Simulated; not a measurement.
## Simulated XPS, UPS and emission spectra of Tc

What would valence photoemission of Tc look like, and what sets its shape?

Main program and level: unnamed code; DFT, r2SCAN, plane-wave PAW, default files, scalar-relativistic, in the first sound run; inputs show where later runs differ.

Report form: the programs' logs are mostly left out.

**1. Starting point**

The structure is hexagonal, space group P6_3/mmc (No. 194). The conventional cell has a = 2.739 Å, b = 2.739 Å, c = 8.770 Å, α = 90.00°, β = 90.00°, γ = 120.00°. Nearest to Tc lie 12 Tc at 2.70 to 2.74 Å. Tc has 12 Tc at 2.70 to 2.74 Å nearest.

**2. Self-consistent run, DOS and bands**

The base run gives the projected DOS, from which the spectra are built. The DOS is taken on a denser mesh than the density.

The input, input.yaml:

```yaml
crystal:
  lattice:
    - [2.7393552909, 0.0, 0.0]
    - [-1.3696776454, 2.3723512719, 0.0]
    - [0.0, 0.0, 8.76968444]
  atoms:
    - { symbol: Tc, position: [0.6666666667, 0.3333333333, 0.75] }
    - { symbol: Tc, position: [0.0, 0.0, 0.5] }
    - { symbol: Tc, position: [0.3333333333, 0.6666666667, 0.25] }
    - { symbol: Tc, position: [0.0, 0.0, 0.0] }
kpoints:
  mp_grid: { grid: [18, 18, 4] }
  band_path:
    path:
      - [[0.0, 0.0, 0.0], [0.5, 0.0, 0.0], [0.333333, 0.333333, 0.0], [0.0, 0.0, 0.0], [0.0, 0.0, 0.5], [0.5, 0.0, 0.5], [0.333333, 0.333333, 0.5], [0.0, 0.0, 0.5]]
      - [[0.5, 0.0, 0.5], [0.5, 0.0, 0.0]]
      - [[0.333333, 0.333333, 0.5], [0.333333, 0.333333, 0.0]]
    npoints: 10
scf:
  occupations: { method: fermi_dirac, width: 0.05 }
  n_extra_bands: 12
hamiltonian:
  xc: r2scan
  pseudopotentials: { kind: paw }
output:
  forces: true
  stress: true
  dos:
    projected: true
    de: 0.05
    e_range: [-28, 12]
    nscf_kmesh: { grid: [24, 24, 8] }
  fatbands: true
  write_density: true
  write_potential: true
  elf: true
  volumetric_format: npy
```

Launch:

```bash
$ dft run input.yaml --threads 2 --pin off --max-ram 4096MiB --backend cpu --events-out ev --progress --plain --runs-dir out
```

Run time: 48 s. Hardware: 2 threads of Arm Neoverse V2, shared host; peak memory 0.78 GiB.

This step gave:

```yaml
free_energy: -21638.3988 eV
energy_at_zero_smearing: -21638.3845 eV
smearing_term_ts: 0.02872 eV
fermi_energy: 22.48 eV
symmetry_operations: 24
pressure: -0.7666 GPa
zero_of_energy: Fermi level
share_of_occupied_states_in_no_projected_shell: 0.0173 of the occupied states in the window
dos_at_the_fermi_level: 3.121 states/eV/cell
```

Electronic bands along the path, in eV, zero at the Fermi level; # counts the bands kept:

```tsv
point	#11	#12	#13	#14	#15	#16	#17	#18
Γ	-1.61	-1.33	-1.33	-1.24	-1.24	0.29	0.29	1.03
halfway	-1.45	-1.33	-0.52	-0.52	-0.27	0.31	0.43	0.58
M	-0.67	0.05	0.07	2.04	3.00	3.06	3.14	3.19
halfway	-0.99	-0.66	0.15	0.46	0.71	2.38	2.39	2.59
K	-2.02	-1.97	-0.14	-0.14	1.32	1.32	2.35	2.42
halfway	-1.63	-1.19	-1.10	-0.48	-0.10	1.10	1.28	1.39
Γ	-1.61	-1.33	-1.33	-1.24	-1.24	0.29	0.29	1.03
halfway	-1.45	-1.45	-1.36	-1.36	-1.34	0.45	0.45	0.99
A	-1.57	-1.57	-1.57	-1.57	-0.10	-0.10	0.77	0.77
halfway	-1.12	-1.12	-0.91	-0.91	0.12	0.12	0.97	0.97
L	-0.14	-0.14	0.57	0.57	2.15	2.15	3.05	3.05
halfway	-0.98	-0.98	-0.20	-0.20	1.63	1.63	2.68	2.68
H	-2.03	-2.03	-0.12	-0.12	0.85	0.85	2.53	2.53
halfway	-1.46	-1.46	-0.66	-0.66	0.15	0.15	1.18	1.18
A	-1.57	-1.57	-1.57	-1.57	-0.10	-0.10	0.77	0.77
jump to L	-0.14	-0.14	0.57	0.57	2.15	2.15	3.05	3.05
halfway	-0.84	-0.61	1.10	1.15	1.93	2.92	3.01	3.12
M	-0.67	0.05	0.07	2.04	3.00	3.06	3.14	3.19
jump to H	-2.03	-2.03	-0.12	-0.12	0.85	0.85	2.53	2.53
halfway	-2.06	-1.99	-0.13	-0.13	1.05	1.05	2.41	2.62
K	-2.02	-1.97	-0.14	-0.14	1.32	1.32	2.35	2.42
```

Of the projections kept (Tc s, Tc d, not projected), the largest for each band there; the rest of the weight can lie on other orbitals:

```tsv
point	#11	#12	#13	#14	#15	#16	#17	#18
Γ	Tc d 1.00	Tc d 1.00	Tc d 1.00	Tc d 1.00	Tc d 1.00	Tc d 1.00	Tc d 1.00	Tc d 1.00
M	Tc d 0.89	Tc d 0.99	Tc d 0.99	not projected 0.93	Tc d 1.00	Tc d 1.00	not projected 0.99	Tc d 1.00
K	Tc d 0.94	Tc d 0.92	Tc d 0.98	Tc d 0.98	Tc d 0.99	Tc d 0.99	Tc d 1.00	Tc d 0.99
Γ	Tc d 1.00	Tc d 1.00	Tc d 1.00	Tc d 1.00	Tc d 1.00	Tc d 1.00	Tc d 1.00	Tc d 1.00
A	Tc d 1.00	Tc d 1.00	Tc d 1.00	Tc d 1.00	Tc s 0.62	Tc s 0.62	Tc d 1.00	Tc d 1.00
L	Tc d 0.62	Tc d 0.62	Tc d 0.78	Tc d 0.78	Tc d 0.99	Tc d 0.99	Tc d 1.00	Tc d 1.00
```

The DOS has structure finer than the step of the table below, so its rows give means over 0.5 eV, whole bins alone (the curve runs from -9.28 to 9.43 eV). Peaks (eV: height): total -4.78: 6.78, -4.47: 6.24, -2.08: 7.60, -1.38: 6.69; Tc 4d -4.78: 5.79, -2.08: 7.03, -1.38: 6.22, 3.02: 5.97; Tc 5s -5.28: 1.17, -0.78: 0.352, 6.12: 0.385; Tc 5p* -1.98: 0.234, -0.57: 0.221, 8.93: 0.559.

* holds the states left over by the projection beside any projected weight of its own. The DOS by E, zero at the Fermi level; means over each step; values in states/eV/cell:

```tsv
E (eV)	total	Tc 4d	Tc 5s	Tc 5p*
-8.5	0	0	0	0
-8.0	0.00408	0	0.00407	8.3e-6
-7.5	0.113	2.8e-4	0.112	8.5e-4
-7.0	0.222	0.00282	0.216	0.00349
-6.5	0.334	0.0132	0.313	0.00756
-6.0	0.929	0.434	0.480	0.0149
-5.5	3.82	2.75	1.03	0.0420
-5.0	5.57	4.46	1.03	0.0693
-4.5	5.69	4.89	0.708	0.0874
-4.0	3.97	3.60	0.293	0.0822
-3.5	3.46	3.18	0.189	0.0963
-3.0	4.27	3.85	0.298	0.121
-2.5	4.63	4.26	0.250	0.121
-2.0	5.80	5.32	0.291	0.183
-1.5	5.16	4.72	0.283	0.156
-1.0	5.63	5.12	0.335	0.172
-0.5	4.73	4.23	0.301	0.198
0.0	3.27	2.94	0.185	0.142
0.5	3.38	3.06	0.168	0.150
1.0	4.05	3.77	0.136	0.145
1.5	3.25	3.02	0.109	0.117
2.0	3.55	3.37	0.106	0.0743
2.5	4.64	4.45	0.129	0.0639
3.0	5.74	5.50	0.173	0.0637
3.5	2.77	2.48	0.228	0.0655
4.0	1.05	0.661	0.284	0.110
4.5	1.04	0.546	0.331	0.165
5.0	1.01	0.444	0.356	0.208
5.5	0.943	0.346	0.359	0.237
6.0	0.964	0.290	0.368	0.306
6.5	0.934	0.232	0.344	0.358
7.0	0.919	0.188	0.323	0.409
7.5	0.883	0.148	0.292	0.442
8.0	0.835	0.114	0.256	0.464
8.5	0.765	0.0856	0.225	0.454
9.0	0.801	0.0689	0.236	0.497
```

Sums over each group's atoms; a table of it gives point samples, which can step over narrow peaks. DOS of the group against E, zero at the Fermi level; values in states/eV:

```tsv
E (eV)	Tc1: Tc 4d	Tc2: Tc 4d	Tc2: Tc 5s	Tc1: Tc 5s
-9	0	0	0	0
-8	0	0	6.0e-4	5.9e-4
-7	0.00127	0.00132	0.109	0.107
-6	0.155	0.138	0.241	0.220
-5	2.19	2.08	0.517	0.508
-4	1.61	1.75	0.138	0.122
-3	1.85	2.02	0.217	0.0937
-2	3.67	2.63	0.145	0.185
-1	2.32	2.68	0.126	0.207
0	1.48	1.38	0.0915	0.0868
1	2.11	1.88	0.0852	0.0566
2	1.56	1.94	0.0598	0.0443
3	2.81	2.87	0.0686	0.103
4	0.320	0.336	0.145	0.139
5	0.218	0.229	0.183	0.176
6	0.140	0.148	0.187	0.179
7	0.0959	0.0897	0.157	0.162
8	0.0599	0.0546	0.129	0.127
9	0.0375	0.0333	0.131	0.122
```

This run's widths, added to any smearing of the DOS itself: Gaussian 0.15 eV, Lorentzian 0.1 eV. Table of intensity by binding energy, zero at the Fermi level; values in % of the maximum within 13 eV:

```tsv
binding energy (eV)	21.2 eV	100 eV	250 eV	1486.7 eV	8047.8 eV
-1.0	0.970	0.987	0.972	0.975	0.903
-0.5	2.02	2.05	2.02	2.03	1.86
0.0	26.3	26.6	26.4	26.4	23.9
0.5	73.0	74.1	73.1	73.4	67.3
1.0	85.1	86.0	85.2	85.4	77.4
1.5	78.1	78.6	78.2	78.3	70.3
2.0	96.3	96.4	96.3	96.4	85.3
2.5	76.3	76.4	76.3	76.3	67.8
3.0	66.2	67.5	66.4	66.6	62.0
3.5	51.9	52.3	52.0	52.0	47.0
4.0	60.2	61.5	60.4	60.6	56.9
4.5	83.2	89.0	84.0	85.0	89.7
5.0	73.4	83.3	74.8	76.5	92.2
5.5	48.2	59.7	49.8	51.8	74.3
6.0	8.32	14.3	9.12	10.2	23.8
6.5	1.53	5.67	2.09	2.84	12.8
7.0	0.787	3.64	1.17	1.69	8.61
7.5	0.499	2.04	0.707	0.985	4.71
8.0	0.355	0.498	0.375	0.400	0.709
8.5	0.274	0.334	0.282	0.293	0.407
9.0	0.220	0.258	0.225	0.232	0.299
```

Maxima picked by a test of local sharpness, so broad peaks and shoulders can be missing; peaks within 0.45 eV of a curve's cut are left out. Valence peaks, by row:

```tsv
photon energy (eV)	binding energy (eV)	height (% of the maximum within 13 eV)	main shell	its share (%)
21.2	4.8	88.12	Tc 4d	99.86
21.2	4.45	84.1	Tc 4d	99.87
21.2	3.7	60.96	Tc 4d	99.88
21.2	2.85	68.38	Tc 4d	99.87
21.2	2.45	78.63	Tc 4d	99.88
21.2	2.05	100	Tc 4d	99.87
21.2	1.25	94.92	Tc 4d	99.88
100	4.8	95.8	Tc 4d	87.69
100	4.45	89.89	Tc 4d	89.19
100	3.75	61.52	Tc 4d	94.4
100	2.85	69.67	Tc 4d	93.57
100	2.45	78.72	Tc 4d	95.24
100	2.05	100	Tc 4d	95.34
100	1.25	95.15	Tc 4d	95.12
250	4.8	89.18	Tc 4d	98.12
250	4.45	84.9	Tc 4d	98.37
250	3.7	61.03	Tc 4d	99.21
250	2.85	68.55	Tc 4d	99.05
250	2.45	78.65	Tc 4d	99.3
250	2.05	100	Tc 4d	99.31
250	1.25	94.96	Tc 4d	99.28
1487	4.8	90.51	Tc 4d	95.77
1487	4.45	85.9	Tc 4d	96.31
1487	3.7	61.1	Tc 4d	98.16
1487	2.85	68.78	Tc 4d	97.8
1487	2.45	78.65	Tc 4d	98.36
1487	2.05	100	Tc 4d	98.37
1487	1.25	94.99	Tc 4d	98.32
8048	4.85	100	Tc 4d	66.03
8048	4.45	90.29	Tc 4d	70.48
8048	3.75	55.43	Tc 4d	83.15
8048	2.85	63.9	Tc 4d	80.97
8048	2.45	69.63	Tc 4d	85.47
8048	2.05	88.21	Tc 4d	85.78
8048	1.25	84.38	Tc 4d	85.13
```

Sums over each group's atoms; left-over states aren't shared out by site. Site centres, by row:

```tsv
group	element	shell	occupied states	centre of occupied part (eV)	centre up to the window's top (eV)
Tc1	Tc	5s	1.572	-4.141	-0.1587
Tc1	Tc	4d	12.06	-2.795	-0.8224
Tc2	Tc	5s	1.545	-4.255	-0.1731
Tc2	Tc	4d	12.11	-2.784	-0.8208
```

Electrostatic potential energy in the ac plane at fractional y = 0.000, with atoms of Tc within 0.2 Å of it. With pseudopotentials it is smooth inside the atoms' cores, unlike the true potential.

Values in eV, 24 rows by 14 columns, each cell a mean:
```
-106 -101  -80  -36   -2   13   19   21   19   13   -2  -36  -80 -101
 -41  -34  -17    1   12   18   22   22   22   18   12    1  -17  -34
  11   12   15   17   20   21   22   22   22   21   20   17   15   12
  22   22   22   21   20   19   18   17   18   19   20   21   22   22
  23   23   22   19   16   12    8    6    8   12   16   19   22   23
  23   22   21   17   12    5   -3   -7   -3    5   12   17   21   22
  23   23   21   18   13    8    2   -1    2    8   13   18   21   23
  23   23   22   21   19   16   14   13   14   16   18   21   22   23
  18   18   19   20   21   21   21   21   21   21   21   20   19   18
 -10   -7    2   11   17   20   22   23   22   20   17   11    2   -7
 -86  -77  -51  -18    5   15   20   22   20   15    5  -18  -51  -77
-106 -106 -101  -51   -8   11   18   20   18   11   -8  -51 -101 -106
-106 -101  -80  -36   -2   13   19   21   19   13   -2  -36  -80 -101
 -41  -34  -17    1   12   18   22   22   22   18   12    1  -17  -34
  11   12   15   17   20   21   22   22   22   21   20   17   15   12
  22   22   22   21   20   19   18   17   18   19   20   21   22   22
  23   23   22   19   16   12    8    6    8   12   16   19   22   23
  23   22   21   17   12    5   -3   -7   -3    5   12   17   21   22
  23   23   21   18   13    8    2   -1    2    8   13   18   21   23
  23   23   22   21   18   16   14   13   14   16   19   21   22   23
  18   18   19   20   21   21   21   21   21   21   21   20   19   18
 -10   -7    2   11   17   20   22   23   22   20   17   11    2   -7
 -86  -77  -51  -18    5   15   20   22   20   15    5  -18  -51  -77
-106 -106 -101  -51   -8   11   18   20   18   11   -8  -51 -101 -106
```
Columns run along a (2.7 Å; values clipped at the 3rd and 97th percentile), rows up along c (8.8 Å). Atoms in or near the plane, at fractional coordinates: Tc at (0.00, 0.50), Tc at (0.00, 0.00).

ELF in the ac plane at fractional y = 0.000, with atoms of Tc within 0.2 Å of it. It is the smooth field of the valence electrons, not physical close to the nuclei.

Ten even steps from '_' (0.18) to '@' (0.74), each cell a mean:
```
++##@@@@++....::....++@@@@##
%%%%**==....::--::....==**%%
::::......::::::::::......::
------::....______....::----
==--::......::::::......::--
--::..__..--++**++==..__..::
----......::======::......--
==----::..__________..::----
....::::::..........::::::..
++++--::....::::::....::--++
%%@@@@##--__..::..__--##@@@@
__==@@@@**....::....**@@@@==
++##@@@@++....::....++@@@@##
%%%%**==....::--::....==**%%
::::......::::::::::......::
------::....______....::----
==--::......::::::......::--
--::..__..==++**++--..__..::
----......::======::......--
==----::..__________..::----
....::::::..........::::::..
++++--::....::::::....::--++
%%@@@@##--__..::..__--##@@@@
__==@@@@**....::....**@@@@==
```
Columns run along a (2.7 Å), rows up along c (8.8 Å). Atoms in or near the plane, at fractional coordinates: Tc at (0.00, 0.50), Tc at (0.00, 0.00).

Valence density in the ac plane at fractional y = 0.000, with atoms of Tc within 0.2 Å of it. It is the smooth field of the valence electrons, not physical close to the nuclei.

Values in e/Å³, 24 rows by 14 columns, each cell a mean:
```
7.1 7.1 6.0 3.4 1.4 0.6 0.4 0.3 0.4 0.6 1.4 3.4 6.0 7.1
3.7 3.3 2.3 1.3 0.7 0.4 0.3 0.3 0.3 0.4 0.7 1.3 2.3 3.3
0.8 0.8 0.6 0.5 0.4 0.3 0.3 0.3 0.3 0.3 0.4 0.5 0.6 0.8
0.4 0.4 0.4 0.4 0.4 0.4 0.4 0.4 0.4 0.4 0.4 0.4 0.4 0.4
0.3 0.3 0.3 0.4 0.5 0.7 0.9 1.0 0.9 0.7 0.5 0.4 0.3 0.3
0.3 0.3 0.4 0.5 0.7 1.1 1.5 1.7 1.5 1.1 0.7 0.5 0.4 0.3
0.3 0.3 0.4 0.4 0.6 0.9 1.2 1.4 1.2 0.9 0.6 0.4 0.4 0.3
0.3 0.3 0.3 0.4 0.4 0.5 0.6 0.6 0.6 0.5 0.4 0.4 0.3 0.3
0.5 0.5 0.4 0.4 0.4 0.3 0.3 0.3 0.3 0.3 0.4 0.4 0.4 0.5
2.0 1.7 1.3 0.8 0.5 0.4 0.3 0.3 0.3 0.4 0.5 0.8 1.3 1.7
6.1 5.8 4.3 2.4 1.0 0.5 0.4 0.3 0.4 0.5 1.0 2.4 4.3 5.8
6.3 7.2 7.0 4.3 1.8 0.7 0.4 0.4 0.4 0.7 1.8 4.3 7.0 7.2
7.1 7.1 6.0 3.4 1.4 0.6 0.4 0.3 0.4 0.6 1.4 3.4 6.0 7.1
3.7 3.3 2.3 1.3 0.7 0.4 0.3 0.3 0.3 0.4 0.7 1.3 2.3 3.3
0.8 0.8 0.6 0.5 0.4 0.3 0.3 0.3 0.3 0.3 0.4 0.5 0.6 0.8
0.4 0.4 0.4 0.4 0.4 0.4 0.4 0.4 0.4 0.4 0.4 0.4 0.4 0.4
0.3 0.3 0.3 0.4 0.5 0.7 0.9 1.0 0.9 0.7 0.5 0.4 0.3 0.3
0.3 0.3 0.4 0.5 0.7 1.1 1.5 1.7 1.5 1.1 0.7 0.5 0.4 0.3
0.3 0.3 0.4 0.4 0.6 0.9 1.2 1.4 1.2 0.9 0.6 0.4 0.4 0.3
0.3 0.3 0.3 0.4 0.4 0.5 0.6 0.6 0.6 0.5 0.4 0.4 0.3 0.3
0.5 0.5 0.4 0.4 0.4 0.3 0.3 0.3 0.3 0.3 0.4 0.4 0.4 0.5
2.0 1.7 1.3 0.8 0.5 0.4 0.3 0.3 0.3 0.4 0.5 0.8 1.3 1.7
6.1 5.8 4.3 2.4 1.0 0.5 0.4 0.3 0.4 0.5 1.0 2.4 4.3 5.8
6.3 7.2 7.0 4.3 1.8 0.7 0.4 0.4 0.4 0.7 1.8 4.3 7.0 7.2
```
Columns run along a (2.7 Å), rows up along c (8.8 Å). Atoms in or near the plane, at fractional coordinates: Tc at (0.00, 0.50), Tc at (0.00, 0.00).

The spectra weight each projected shell by its atomic cross section (Dirac–Hartree–Slater) and angular factor, for unpolarised light with the analyser at 54.7° from the beam. Broadening, on top of any smearing of the DOS itself: a Gaussian of 0.15 eV and a Lorentzian of 0.1 eV plus 0 times the binding energy (full widths), Fermi edge at 20 K. Curves are cut 10 eV under the photon energy, above any shell that the free atom's threshold puts out of reach, or at the lower edge of the window: 9.3 eV at 21.2 eV, 9.3 eV at 100 eV, 9.3 eV at 250 eV, 9.3 eV at 1486.7 eV and 9.3 eV at 8047.8 eV. A star in tables and legends marks shells that hold the states left over by the projection (1.7 % of the filled ones), a stand-in for orbitals that the files don't project on. Dipole terms alone, which is rough above 3 keV; no background, satellites or final-state effects.

Share of each shell in the spectrum's area (%), by photon energy:

```tsv
shell	21.2 eV	100 eV	250 eV	1486.7 eV	8047.8 eV
Tc 5s	0.1	9.4	1.4	3.1	26.3
Tc 4d	99.8	90.1	98.5	96.6	72.7
```

At the Fermi level the DOS is 3.12 states/eV a cell, and on the broadened curves Tc 4d holds 90 % of the total there.

**3. With spin–orbit coupling**

This step: DFT, r2SCAN, plane-wave PAW, default files, with spin-orbit coupling.

Spin–orbit coupling splits and shifts levels of heavy atoms, so the bands are solved again with spinors.

Changes to input.yaml since step 2:

```diff
@@ -20,6 +20,6 @@
   occupations: { method: fermi_dirac, width: 0.05 }
-  n_extra_bands: 12
+  n_extra_bands: 24
 hamiltonian:
   xc: r2scan
-  pseudopotentials: { kind: paw }
+  pseudopotentials: { kind: paw_fr }
 output:
@@ -32,6 +32,6 @@
     nscf_kmesh: { grid: [24, 24, 8] }
+    method: { smearing: { sigma: 0.08, scheme: gaussian } }
   fatbands: true
-  write_density: true
-  write_potential: true
-  elf: true
-  volumetric_format: npy
+magnetization:
+  noncollinear: true
+  spin_orbit: true
```

It took 9.4 min on 2 threads; peak memory 1.7 GiB.

This step gave:

```
free energy             : -21611.0485 eV
energy at zero smearing : -21611.0342 eV
smearing term TS        : 0.02870 eV
Fermi energy            : 22.49 eV
pressure                : -0.6389 GPa
DOS at the Fermi level  : 3.187 states/eV/cell
```

Electronic bands along the path, in eV, zero at the Fermi level; # counts the bands kept:

```tsv
point	#23	#24	#27	#28	#31	#32	#35	#36
Γ	-1.45	-1.45	-1.23	-1.23	0.27	0.27	0.97	0.97
halfway	-1.29	-1.29	-0.50	-0.50	0.30	0.30	0.59	0.59
M	0.05	0.05	2.02	2.02	3.05	3.05	3.20	3.20
halfway	-0.66	-0.66	0.46	0.46	2.37	2.37	2.60	2.60
K	-1.98	-1.98	-0.10	-0.10	1.34	1.34	2.40	2.40
halfway	-1.23	-1.23	-0.47	-0.47	1.10	1.10	1.39	1.39
Γ	-1.45	-1.45	-1.23	-1.23	0.27	0.27	0.97	0.97
halfway	-1.46	-1.46	-1.35	-1.35	0.44	0.44	0.95	0.95
A	-1.65	-1.65	-1.50	-1.50	-0.12	-0.12	0.75	0.75
halfway	-1.14	-1.14	-0.91	-0.91	0.12	0.12	0.94	0.94
L	-0.15	-0.15	0.56	0.56	2.14	2.14	3.05	3.05
halfway	-0.98	-0.98	-0.20	-0.20	1.67	1.67	2.69	2.69
H	-2.02	-2.02	-0.08	-0.08	0.91	0.91	2.57	2.57
halfway	-1.46	-1.46	-0.63	-0.63	0.19	0.19	1.20	1.20
A	-1.65	-1.65	-1.50	-1.50	-0.12	-0.12	0.75	0.75
jump to L	-0.15	-0.15	0.56	0.56	2.14	2.14	3.05	3.05
halfway	-0.61	-0.61	1.14	1.14	2.90	2.90	3.12	3.12
M	0.05	0.05	2.02	2.02	3.05	3.05	3.20	3.20
jump to H	-2.02	-2.02	-0.08	-0.08	0.91	0.91	2.57	2.57
halfway	-2.00	-2.00	-0.09	-0.09	1.10	1.10	2.62	2.62
K	-1.98	-1.98	-0.10	-0.10	1.34	1.34	2.40	2.40
```

Of the projections kept (Tc s, Tc d, not projected), the largest for each band there; the rest of the weight can lie on other orbitals:

```tsv
point	#23	#24	#27	#28	#31	#32	#35	#36
Γ	Tc d 1.00	Tc d 1.00	Tc d 1.00	Tc d 1.00	Tc d 1.00	Tc d 1.00	Tc d 0.99	Tc d 0.99
M	Tc d 0.99	Tc d 0.99	not projected 0.93	not projected 0.93	Tc d 1.00	Tc d 1.00	Tc d 0.93	Tc d 0.93
K	Tc d 0.92	Tc d 0.92	Tc d 0.98	Tc d 0.98	Tc d 0.99	Tc d 0.99	Tc d 0.99	Tc d 0.99
Γ	Tc d 1.00	Tc d 1.00	Tc d 1.00	Tc d 1.00	Tc d 1.00	Tc d 1.00	Tc d 0.99	Tc d 0.99
A	Tc d 1.00	Tc d 1.00	Tc d 1.00	Tc d 1.00	Tc s 0.62	Tc s 0.62	Tc d 1.00	Tc d 1.00
L	Tc d 0.62	Tc d 0.62	Tc d 0.78	Tc d 0.78	Tc d 0.99	Tc d 0.99	Tc d 1.00	Tc d 1.00
```

The DOS has structure finer than the step of the table below, so its rows give means over 1 eV, whole bins alone (the curve runs from -9.43 to 9.47 eV). Peaks (eV: height): total -4.8: 6.68, -2.1: 6.82, -1.2: 6.12, 3.0: 6.12; Tc 4d -4.8: 5.61, -2.1: 6.32, -1.2: 5.66, 3.0: 5.89; Tc 5s -5.2: 1.23, 4.6: 0.439, 5.4: 0.521, 6.2: 0.539; Tc 5p* 7.1: 0.520, 7.6: 0.514, 8.0: 0.591, 9.0: 0.563.

* holds the states left over by the projection beside any projected weight of its own. The DOS by E, zero at the Fermi level; means over each step; values in states/eV/cell:

```tsv
E (eV)	total	Tc 4d	Tc 5s	Tc 5p*
-8	0.0262	2.1e-5	0.0261	1.2e-4
-7	0.227	0.00370	0.220	0.00380
-6	1.42	0.840	0.561	0.0185
-5	5.29	4.25	0.977	0.0674
-4	4.30	3.85	0.362	0.0890
-3	4.07	3.70	0.258	0.114
-2	5.29	4.85	0.277	0.164
-1	5.45	4.96	0.320	0.176
0	3.56	3.20	0.206	0.155
1	3.69	3.42	0.132	0.140
2	3.61	3.41	0.112	0.0832
3	5.12	4.89	0.167	0.0641
4	1.22	0.822	0.292	0.111
5	1.02	0.448	0.364	0.203
6	0.910	0.273	0.344	0.292
7	0.907	0.186	0.319	0.402
8	0.844	0.116	0.266	0.462
```

This run's widths, added to any smearing of the DOS itself: Gaussian 0.35 eV, Lorentzian 0.1 eV plus 0.08 an eV of depth. Intensity against binding energy, zero at the Fermi level; values in % of the maximum within 13 eV:

```tsv
binding energy (eV)	21.2 eV	100 eV	1486.7 eV	9251.7 eV
-1.0	2.32	2.10	2.34	2.08
-0.5	4.46	3.86	4.49	3.81
0.0	35.1	28.3	35.2	28.0
0.5	82.9	68.9	83.1	68.1
1.0	97.4	79.7	97.5	78.6
1.5	93.6	75.0	93.6	73.8
2.0	97.6	77.2	97.5	76.0
2.5	84.9	68.4	85.0	67.4
3.0	73.7	63.0	74.0	62.2
3.5	66.7	57.3	67.1	56.5
4.0	71.3	67.7	72.2	67.0
4.5	81.7	91.7	84.0	91.3
5.0	72.4	99.5	76.1	99.6
5.5	46.9	81.9	50.9	82.5
6.0	19.8	46.8	22.5	47.3
6.5	7.35	27.2	9.24	27.7
7.0	3.86	17.7	5.16	18.1
7.5	2.46	10.6	3.23	10.8
8.0	1.74	5.26	2.08	5.34
8.5	1.30	2.92	1.47	2.95
9.0	1.02	1.98	1.13	1.99
```

Spectra as before, but with a recipe of its own (widths, and in some runs the light), which changes peak heights and what is resolved: Gaussian 0.35 eV, Lorentzian 0.1 eV plus 0.08 times the binding energy, linear light, analyser at 0°, Fermi edge at 300 K; some photon energies differ too.

Side by side:

```tsv
quantity	this run	base run	difference
DOS at the Fermi level (states/eV/cell)	3.1872	3.1212	0.0660
```

(Continued in part 2 of 2.)

[Logs are printed without paths, hosts, clocks, repeated set-up lines and the standing remarks that a program may print on its own settings, such as how far it seeks lower states.]

[Hosts, paths, dates, database ids (printed as entryN), source tags and the programs' standing remarks are cut or masked in the printed files.]

[Maps of the electrostatic potential energy from the program leave out the sawtooth potential of an applied field or a dipole correction, so their vacuum need not be flat; work functions include it.]

[Peak lists hold at most the 14 tallest peaks of each spectrum; further lines can be left out.]
